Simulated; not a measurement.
## N_C (0) in a 432-atom cell of C (Fd-3m)

Wanted: the geometry of N_C at charge 0 in C (Fd-3m), and the states that it brings. We take a cell of 432 host atoms with 1 C taken out and 1 N put in.

Method: plane-wave PAW DFT, PBEsol; relaxation and single points of a defect supercell.

## 1. The structure

The cell holds 432 atoms: 431 C and 1 N. Its edges and angles: a = 15.077 Å, b = 15.077 Å, c = 15.077 Å, α = 60.0°, β = 60.0°, γ = 60.0°. It derives from C (space group Fd-3m). Nearest the centre at fractional (0.500, 0.500, 0.500): N259 at 0.00 Å, C258 at 1.54 Å, C248 at 1.54 Å, C188 at 1.54 Å, C260 at 1.54 Å, C329 at 2.51 Å, C319 at 2.51 Å, C331 at 2.51 Å.

Screening for the image-charge correction: ε∞ = 5.87, ε0 = 5.87, computed on the host (DFPT, PBEsol).

The cell's shortest repeat is 15.1 Å.

The run is spin-polarised, with the moment locked to 1 μB.

## 2. Relaxing the atoms, PBEsol

Each atom starts 0.04 Å or so off its site in a random direction: a symmetric start keeps its symmetry, and would miss off-centre moves and Jahn–Teller distortions. Forces are taken at the zone centre alone. The electron count is odd, so at least one spin is unpaired; this run locks the moment at 1 μB.

The input, q0_M1.relax/input.yaml:

```yaml
crystal:
  lattice:
    - [0.0, 1.77688097, 1.77688097]
    - [1.77688097, 0.0, 1.77688097]
    - [1.77688097, 1.77688097, 0.0]
  atoms:
    - { symbol: C, position: [0.0, 0.0, 0.0] }
    - { symbol: C, position: [0.25, 0.25, 0.25] }
  supercell: [6, 6, 6]
  defects: [{ substitution: { at: 258, symbol: "N" } }]
basis:
  ecutwfc: 420
  xc_grid: 2
hamiltonian:
  xc: pbesol
  pseudopotentials: { kind: paw, paw: { folder: soft_1 }, xc_functional: pbe }
kpoints:
  mp_grid: { grid: [1, 1, 1] }
magnetization:
  spin_polarized: true
  initial_magnetization: 1
  spin_locking: { lock_magnetization: hard }
scf:
  occupations: { method: fixed }
  max_iter: 60
output:
  forces: true
  charged_corrections:
    epsilon: 5.87
    static_epsilon: 5.87
    defect_position: [0.5, 0.5, 0.5]
relax:
  f_tol: 0.02
  max_steps: 60
  random_displacement: { amplitude: 0.04, seed: 7888 }
checkpoint:
  write: "../q0_M1.relax.run"
  compress: false
  write_wavefunctions: true
  write_every: 100000
```

The run is started by

```console
> dft run input.yaml --threads 32 --pin off --max-ram 84787MiB --backend cuda --events-out ev --progress --plain --runs-dir out --max-vram 78GiB
```

Numbers of over 12 decimals in the logs are rounded to 6 here.

The program printed:

```text
[... repeated set-up lines and file paths are left out, and long positions are rounded to six places ...]
Engine: dft, aarch64-unknown-linux-gnu
Pseudopotentials: kind: paw
Pseudopotential: C, paw, valence charge 4, recommended cutoff 420 eV (normal), soft_1/C.paw
Pseudopotential: N, paw, valence charge 5, recommended cutoff 420 eV (normal), soft_1/N.paw
Functional definition: PBEsol
  exchange = pbesol_x
  correlation = pbesol_c
[...]
Crystal: 432 atoms, lattice volume = 2423.588 Å³
Basis set: ecut = 420 eV, 47447 PW (Γ), exchange–correlation on 216×216×216 points (8 copies of the dense FFT grid, shifted against one another)
Bands: 1297, of which v1, the nominal top of the filled ones, is band 865 counted from 1 (864 counted from 0)
Symmetry: 1 space group operations
k-points: 1
Non-local potential: C, projectors of the file, l = 0: 2, l = 1: 2, l = 2: 1
Non-local potential: N, projectors of the file, l = 0: 2, l = 1: 2, l = 2: 1
PAW form: soft (Blöchl's): semilocal exchange-correlation on the pseudo side does not see the compensation charge
PAW frozen core: C, regenerated for the run's functional, and the local potential with it (the file was generated under x = pbe(κ = 0.804, μ = 0.219515), c = pbe(β = 0.066725))
PAW frozen core: N, regenerated for the run's functional, and the local potential with it (the file was generated under x = pbe(κ = 0.804, μ = 0.219515), c = pbe(β = 0.066725))
PAW one-centre angular grid: C, 110 points (default); XC on 64 Gauss nodes
PAW one-centre angular grid: N, 110 points (default); XC on 64 Gauss nodes
Initial density: superposition of atomic densities (chi_scale 0.1, normalization cell, long waves kept (reshape's long-wave potential 0.17 eV rms))
Starting moments: Σ|m| = 1 μB on 432 of 432 sites
Initial wavefunctions: pseudopotential atomic-orbital guess
[...]
Functional: x = pbesol(κ = 0.804, μ = 0.123457), c = pbesol(β = 0.046)
SCF iter   1: F=—  HF=-106801.036221 eV  |Δ(HF+E_count)|=         —  Δρ=6.99e-2 (↑6.98e-2 ↓6.99e-2)  dr2=3.41e2  dr2_m=1.73e-3  M=1.000 μB ∫|m|=1.001 μB  Hψ=8688
preconditioner: auto → Resta (q_TF=auto, 2.579 Å⁻¹)  ε∞=4.3  [insulator: Δε(μ)=0.023 eV  Ē_g=17.298 eV  n_scr=724 (ndim 8)  ℏωp=31.4 eV  f_vac=0.000  ε∞_Penn≈4.3]
spin=Collinear: Resta preconditioning applied to the charge; magnetization (m = ρ↑ − ρ↓) channel mixes plain (no charge-response kernel on spin).
SCF iter   2: F=—  HF=-106739.316383 eV  |Δ(HF+E_count)|=    6.17e1  Δρ=5.06e-2 (↑5.05e-2 ↓5.06e-2)  dr2=1.79e2  dr2_m=1.21e-3  M=1.000 μB ∫|m|=1.007 μB  Hψ=4352
[...]
SCF iter   8: F=-106670.685374 eV  HF=-106670.685378 eV  |Δ(HF+E_count)|=   3.96e-5  Δρ=9.11e-6 (↑9.11e-6 ↓6.74e-6)  dr2=6.38e-6  dr2_m=9.91e-8  M=1.000 μB ∫|m|=1.085 μB  Hψ=6062
SCF 1 converged in 8 iterations: F = -106670.685374 eV  dr2 = 6.38e-6
  greatest PAW one-centre occupation: 0.820 electrons in one spin orbital (limit 2), on the N atom at site 258 (counted from 0), in its partial waves of l = 0
relax step   1: F+E_penalty+E_count = -106670.68537389 eV  Δ(F+E_penalty+E_count) = +0.000e0 eV  max|allowed force component| = 3.004e0 eV/Å  Δτ_max = 0.0000 Å  (8 SCF iters, dr2 threshold 1.00e-5 eV, accepted)
[... the SCF cycles and remarks between the steps are left out from here to the last step ...]
relax step   2: F+E_penalty+E_count = -106683.37986570 eV  Δ(F+E_penalty+E_count) = -1.269e1 eV  max|allowed force component| = 1.650e0 eV/Å  Δτ_max = 0.0501 Å  (6 SCF iters, dr2 threshold 1.00e-4 eV, accepted)
relax step   3: F+E_penalty+E_count = -106686.33923287 eV  Δ(F+E_penalty+E_count) = -2.959e0 eV  max|allowed force component| = 2.512e0 eV/Å  Δτ_max = 0.2000 Å  (6 SCF iters, dr2 threshold 1.00e-4 eV, accepted)
relax step   4: F+E_penalty+E_count = -106686.82599932 eV  Δ(F+E_penalty+E_count) = -4.868e-1 eV  max|allowed force component| = 1.171e0 eV/Å  Δτ_max = 0.1189 Å  (6 SCF iters, dr2 threshold 1.00e-4 eV, accepted)
relax step   5: F+E_penalty+E_count = -106686.96742641 eV  Δ(F+E_penalty+E_count) = -1.414e-1 eV  max|allowed force component| = 7.330e-1 eV/Å  Δτ_max = 0.1148 Å  (5 SCF iters, dr2 threshold 1.00e-4 eV, accepted)
relax step   6: F+E_penalty+E_count = -106687.01427121 eV  Δ(F+E_penalty+E_count) = -4.684e-2 eV  max|allowed force component| = 1.853e-1 eV/Å  Δτ_max = 0.0403 Å  (4 SCF iters, dr2 threshold 1.00e-4 eV, accepted)
relax step   7: F+E_penalty+E_count = -106687.01751980 eV  Δ(F+E_penalty+E_count) = -3.249e-3 eV  max|allowed force component| = 2.971e-2 eV/Å  Δτ_max = 0.0113 Å  (5 SCF iters, dr2 threshold 2.19e-6 eV, accepted)
[...]
SCF iter   1: F=—  HF=-106687.015034 eV  |Δ(HF+E_count)|=         —  Δρ=3.54e-5 (↑3.54e-5 ↓2.94e-5)  dr2=5.56e-5  dr2_m=1.82e-6  M=1.000 μB ∫|m|=1.125 μB  Hψ=4794
[...]
SCF iter   2: F=—  HF=-106687.017617 eV  |Δ(HF+E_count)|=   2.58e-3  Δρ=2.44e-5 (↑2.44e-5 ↓2.04e-5)  dr2=2.33e-5  dr2_m=9.33e-7  M=1.000 μB ∫|m|=1.125 μB  Hψ=3565
SCF iter   3: F=—  HF=-106687.017611 eV  |Δ(HF+E_count)|=   5.89e-6  Δρ=3.49e-6 (↑3.49e-6 ↓3.07e-6)  dr2=4.94e-7  dr2_m=3.27e-8  M=1.000 μB ∫|m|=1.125 μB  Hψ=3471
SCF iter   4: F=-106687.017611 eV  HF=-106687.017611 eV  |Δ(HF+E_count)|=   7.80e-8  Δρ=8.18e-7 (↑7.52e-7 ↓8.18e-7)  dr2=3.30e-8  dr2_m=1.42e-9  M=1.000 μB ∫|m|=1.125 μB  Hψ=7012
SCF 8 converged in 4 iterations: F = -106687.017611 eV  dr2 = 3.30e-8
relax step   8: F+E_penalty+E_count = -106687.01761091 eV  Δ(F+E_penalty+E_count) = -9.111e-5 eV  max|allowed force component| = 6.222e-3 eV/Å  Δτ_max = 0.0013 Å  (4 SCF iters, accepted)
[...]
NSCF: frozen V_eff on 1 k-points
the band table was solved once a step of the walk had ended and its energy, with any forces and stress, was formed, with the checks that follow a solve (12781 applications of the Hamiltonian). They found nothing against the state; [...]
SCF converged after 4 iterations
Magnetization: 1.0000 μB (865.0000 up, 864.0000 down)
Absolute magnetization: 1.1259 μB (∫|ρ↑−ρ↓|, with the PAW one-centre terms)
Spin contamination: 0.0024 ħ² per cell (⟨S²⟩ above its minimum at these occupations)
Per-site moments (μB) at R_I (Å): [(1.1015265488718627e-5, 0.634728), (3.2890117966239586e-5, 0.634728), (1.3327655124558187e-6, 0.634661), [... 6 left out ...]
Free energy (F): -106687.017611 eV
Harris-Foulkes:  -106687.017611 eV  (|F-HF|=1.15e-8)
Internal energy: -106687.017611 eV  (E = F + TS)
E sigma→0 (E₀):  -106687.017611 eV
Fermi energy:    15.978615 (↑ 15.978615, ↓ 13.546015) eV
--- Per-component energies (eV) ---
  E_band       = 7682.289491
  E_kinetic    = 38926.978857
  E_local      = -23628.111616  (includes V_loc(G=0)·N_el)
  E_nonlocal   = 9944.053463
  E_hartree    = 5625.999108
  E_xc         = -20519.320402
  E_vxc        = -25423.953521  (∫ρ·V_xc dr)
  E_paw        = -41534.737512  (= ΣΔE_a)
  E_vpaw       = -3388.685773  (= ΣTr[D̂ρ^β])
  E_aug_tail   = 0.009709  (compensation charges beyond the density's cutoff)
  E_ewald      = -75511.011626
  E_core_change = 9.122409  (= ΣΔE_core)
  E_smearing   = -0.000000  (= −TS)
  E_closure    = -0.000000  (closes the sum)
  Σ components = -106687.017611   (vs F -106687.017611, Δ=0.00e0)
--- Forces (eV/Å), atoms counted from 1 ---
  atom   1  C      0.00002885     0.00000288    -0.00002959
  atom   2  C     -0.00003869    -0.00000833     0.00000534
  [... 4 atoms left out ...]
  [... 426 more lines of this table ...]
  max |Σ_I F_I| component: 4.81e-5 eV/Å
--- Band table (eV) ---
  k-point 0 ↑: bands = ["-8.2421", "-7.8474", "-7.3930", "-7.3930", "-7.3906", "-7.3810", "-7.3797", "-7.3797", "-7.3749", "-7.2202", [... rest cut ...]
  k-point 0 ↓: bands = ["-8.2197", "-7.7917", "-7.3922", "-7.3921", "-7.3898", "-7.3805", "-7.3786", "-7.3786", "-7.3669", "-7.2156", [... rest cut ...]
--- Relaxed structure (8 steps of the walk, 8 accepted, 0 SCFs on fresh bases) ---
  F+E_penalty+E_count = -106687.01761091 eV   max|allowed force component| = 6.222e-3 eV/Å
  atoms:
    - { symbol: C, position: [-0.000102, -5.2974603893947515e-5, 0.000132] }
    - { symbol: C, position: [0.041558, 0.041614, 0.041799] }
    [... 4 atoms left out ...]
  [... 426 more lines of this table ...]
```

Elapsed: 36 s, on 1 × NVIDIA GB200 with 32 threads of Arm Neoverse V2, shared host; peak memory 4.9 GiB.

The steps of the relaxation:

```tsv
step	energy less that of the first step (eV)	largest force component (eV/Å)
1	0.0000	3.0038
2	-12.6945	1.6499
3	-15.6539	2.5116
4	-16.1406	1.1709
5	-16.2821	0.7330
6	-16.3289	0.1853
7	-16.3321	0.0297
8	-16.3322	0.0062
```

The atoms that moved most (Å, from the sites as typed, ahead of the random displacement):

```tsv
atom	dx	dy	dz	length
C188	0.141	-0.141	-0.141	0.244
N259	-0.128	0.128	0.128	0.221
C260	-0.045	0.019	0.019	0.053
C248	-0.019	0.019	0.045	0.052
C258	-0.019	0.045	0.019	0.052
C187	0.026	-0.020	-0.020	0.038
C199	0.020	-0.020	-0.026	0.038
C189	0.020	-0.026	-0.020	0.038
```

The largest force component ends at 0.0062 eV/Å, within the tolerance of 0.02 eV/Å. The energy fell by 16.33 eV, counted from the randomly displaced start.

Neighbours of N259 at the end:

```tsv
atom	distance (Å)
C260	1.470
C258	1.470
C248	1.470
C188	2.005
C331	2.368
C329	2.368
C319	2.368
C271	2.500
C261	2.501
C269	2.501
C249	2.501
C257	2.501
C247	2.501
```

## 3. Single point

The input, q0_M1.gamma/input.yaml:

```yaml
crystal:
  checkpoint: "../q0_M1.relax.run"
  host: checkpoint
basis:
  ecutwfc: 420
  xc_grid: 2
hamiltonian:
  xc: pbesol
  pseudopotentials: { kind: paw, paw: { folder: soft_1 }, xc_functional: pbe }
kpoints:
  mp_grid: { grid: [1, 1, 1] }
magnetization:
  spin_polarized: true
  initial_magnetization: 1
  spin_locking: { lock_magnetization: hard }
scf:
  occupations: { method: fixed }
  max_iter: 60
output:
  forces: true
  charged_corrections:
    epsilon: 5.87
    static_epsilon: 5.87
    defect_position: [0.5, 0.5, 0.5]
  eigenvalues: true
checkpoint:
  read: "../q0_M1.relax.run"
  write: "../q0_M1.gamma.run"
  compress: false
  write_wavefunctions: false
  write_every: 100000
```

The program printed:

```text
[...]
Warning: the atoms were moved onto the symmetric positions of the space group found under crystal.symmetry.tolerance 1.0e-5 (fractional; [...]
Warning: at least one further symmetry operation maps every atom of the structure, as the run holds it, onto an atom to within 2.73e-5 (fractional), and is not used: no operation is sought that the atoms, as the run holds them, miss by more than 2.00e-5, [...]
Warning: checkpoint.read: the run can stay near the saved state's solution: 15 site(s) moved relative to the saved geometry (max |Δs| = 2.361e-6 fractional); [...]
crystal.checkpoint: the structure is that of <dir>, a `relax` run, at its step 8: its result, under pbesol at a charge of 0 e; 432 atoms read, 0 with a starting moment; crystal.structure_sha256 for this input is
[...]
device memory: the entry about to start is reckoned to put 17.2 GiB on a device that reports 166.6 GiB free (of which the cap on the GPU budget leaves the run 78.0 GiB)
GPU FFT provider: cuFFT
GPU libraries: cuBLAS 13.8.1, cuFFT 12.4.0, cuSOLVER 12.3.2
GPU matrix products: emulated (plane waves: as basis.precision tells), large ones in fixed point in workspaces of 1.00 GiB
Crystal: 432 atoms, lattice volume = 2423.588 Å³
Basis set: ecut = 420 eV, 47447 PW (Γ), exchange–correlation on 216×216×216 points (8 copies of the dense FFT grid, shifted against one another)
Bands: 1297, of which v1, the nominal top of the filled ones, is band 865 counted from 1 (864 counted from 0)
Symmetry: 2 space group operations
[...]
k-points: 1
[...]
Starting moments: Σ|m| = 1 μB on 432 of 432 sites; this step starts from the density that it was given
[...]
GPU buffer pool allocated for 1259712 grid points (all kernels)
GPU transforms: local potential and band sums: pruned to the plane-wave sphere, on 108×108×108
[...]
iter 1 solved again at ethr=4.35e-8 eV; its pass at ethr=3.10e-3 eV (dr2=7.52e-4 eV) is discarded
SCF iter   1: F=—  HF=-106687.015011 eV  |Δ(HF+E_count)|=         —  Δρ=8.55e-7 (↑7.98e-7 ↓8.55e-7)  dr2=3.20e-8  dr2_m=3.34e-9  M=1.000 μB ∫|m|=1.125 μB  Hψ=15599
eigensolver tolerance schedule: the retry pair's looser diagonalisation over-reported the residual by 23500.05 of it (diagonalisation noise at 0.49 of the residual, at the tolerance the schedule requests for it); [...]
[...]
SCF iter   2: F=—  HF=-106687.017611 eV  |Δ(HF+E_count)|=   2.60e-3  Δρ=6.01e-7 (↑5.69e-7 ↓6.01e-7)  dr2=1.52e-8  dr2_m=1.81e-9  M=1.000 μB ∫|m|=1.125 μB  Hψ=18876
SCF iter   3: F=-106687.017611 eV  HF=-106687.017611 eV  |Δ(HF+E_count)|=   2.82e-9  Δρ=1.59e-7 (↑1.59e-7 ↓1.58e-7)  dr2=1.40e-9  dr2_m=8.62e-11  M=1.000 μB ∫|m|=1.125 μB  Hψ=4332
SCF 1 converged in 3 iterations: F = -106687.017611 eV  dr2 = 1.40e-9
[...]
SCF converged after 3 iterations
Magnetization: 1.0000 μB (865.0000 up, 864.0000 down)
Absolute magnetization: 1.1259 μB (∫|ρ↑−ρ↓|, with the PAW one-centre terms)
[...]
Per-site moments (μB) at R_I (Å): [(1.101785076537987e-5, 0.634728), (3.288712832546658e-5, 0.634728), (1.3328665891035536e-6, 0.634660), [... 6 left out ...]
Free energy (F): -106687.017611 eV
[...]
Internal energy: -106687.017611 eV  (E = F + TS)
E sigma→0 (E₀):  -106687.017611 eV
Fermi energy:    15.978591 (↑ 15.978591, ↓ 13.546015) eV
[...]
--- Forces (eV/Å), atoms counted from 1 ---
  atom   1  C      0.00002893    -0.00001376    -0.00001376
  atom   2  C     -0.00004021    -0.00000053    -0.00000053
  [... 4 atoms left out ...]
  [... 426 more lines of this table ...]
  max |Σ_I F_I| component: 3.62e-6 eV/Å
--- Band table (eV) ---
[...]
```

Run time: 5.4 s. Hardware: 1 × NVIDIA GB200 with 32 threads; peak memory 1.8 GiB; 12 s of CPU time.

The largest moments in the atoms' spheres: C188 0.27, N259 0.14, C116 0.01, C128 0.01, C118 0.01, C189 -0.01 μB.

(Part 1 of 2 ends here.)

[Logs are printed without paths, hosts, clocks, repeated set-up lines and the standing remarks that a program may print on its own settings, such as how far it seeks lower states.]

[Hosts, paths, dates, database ids (printed as entryN), source tags and the programs' standing remarks are cut or masked in the printed files.]

[A defect's name tells the site on which it was built; relaxed atoms can leave that site.]

[For some hosts the program warned that the k-mesh of the response run may be too coarse for force constants and the static dielectric constant; such warnings are not shown here.]
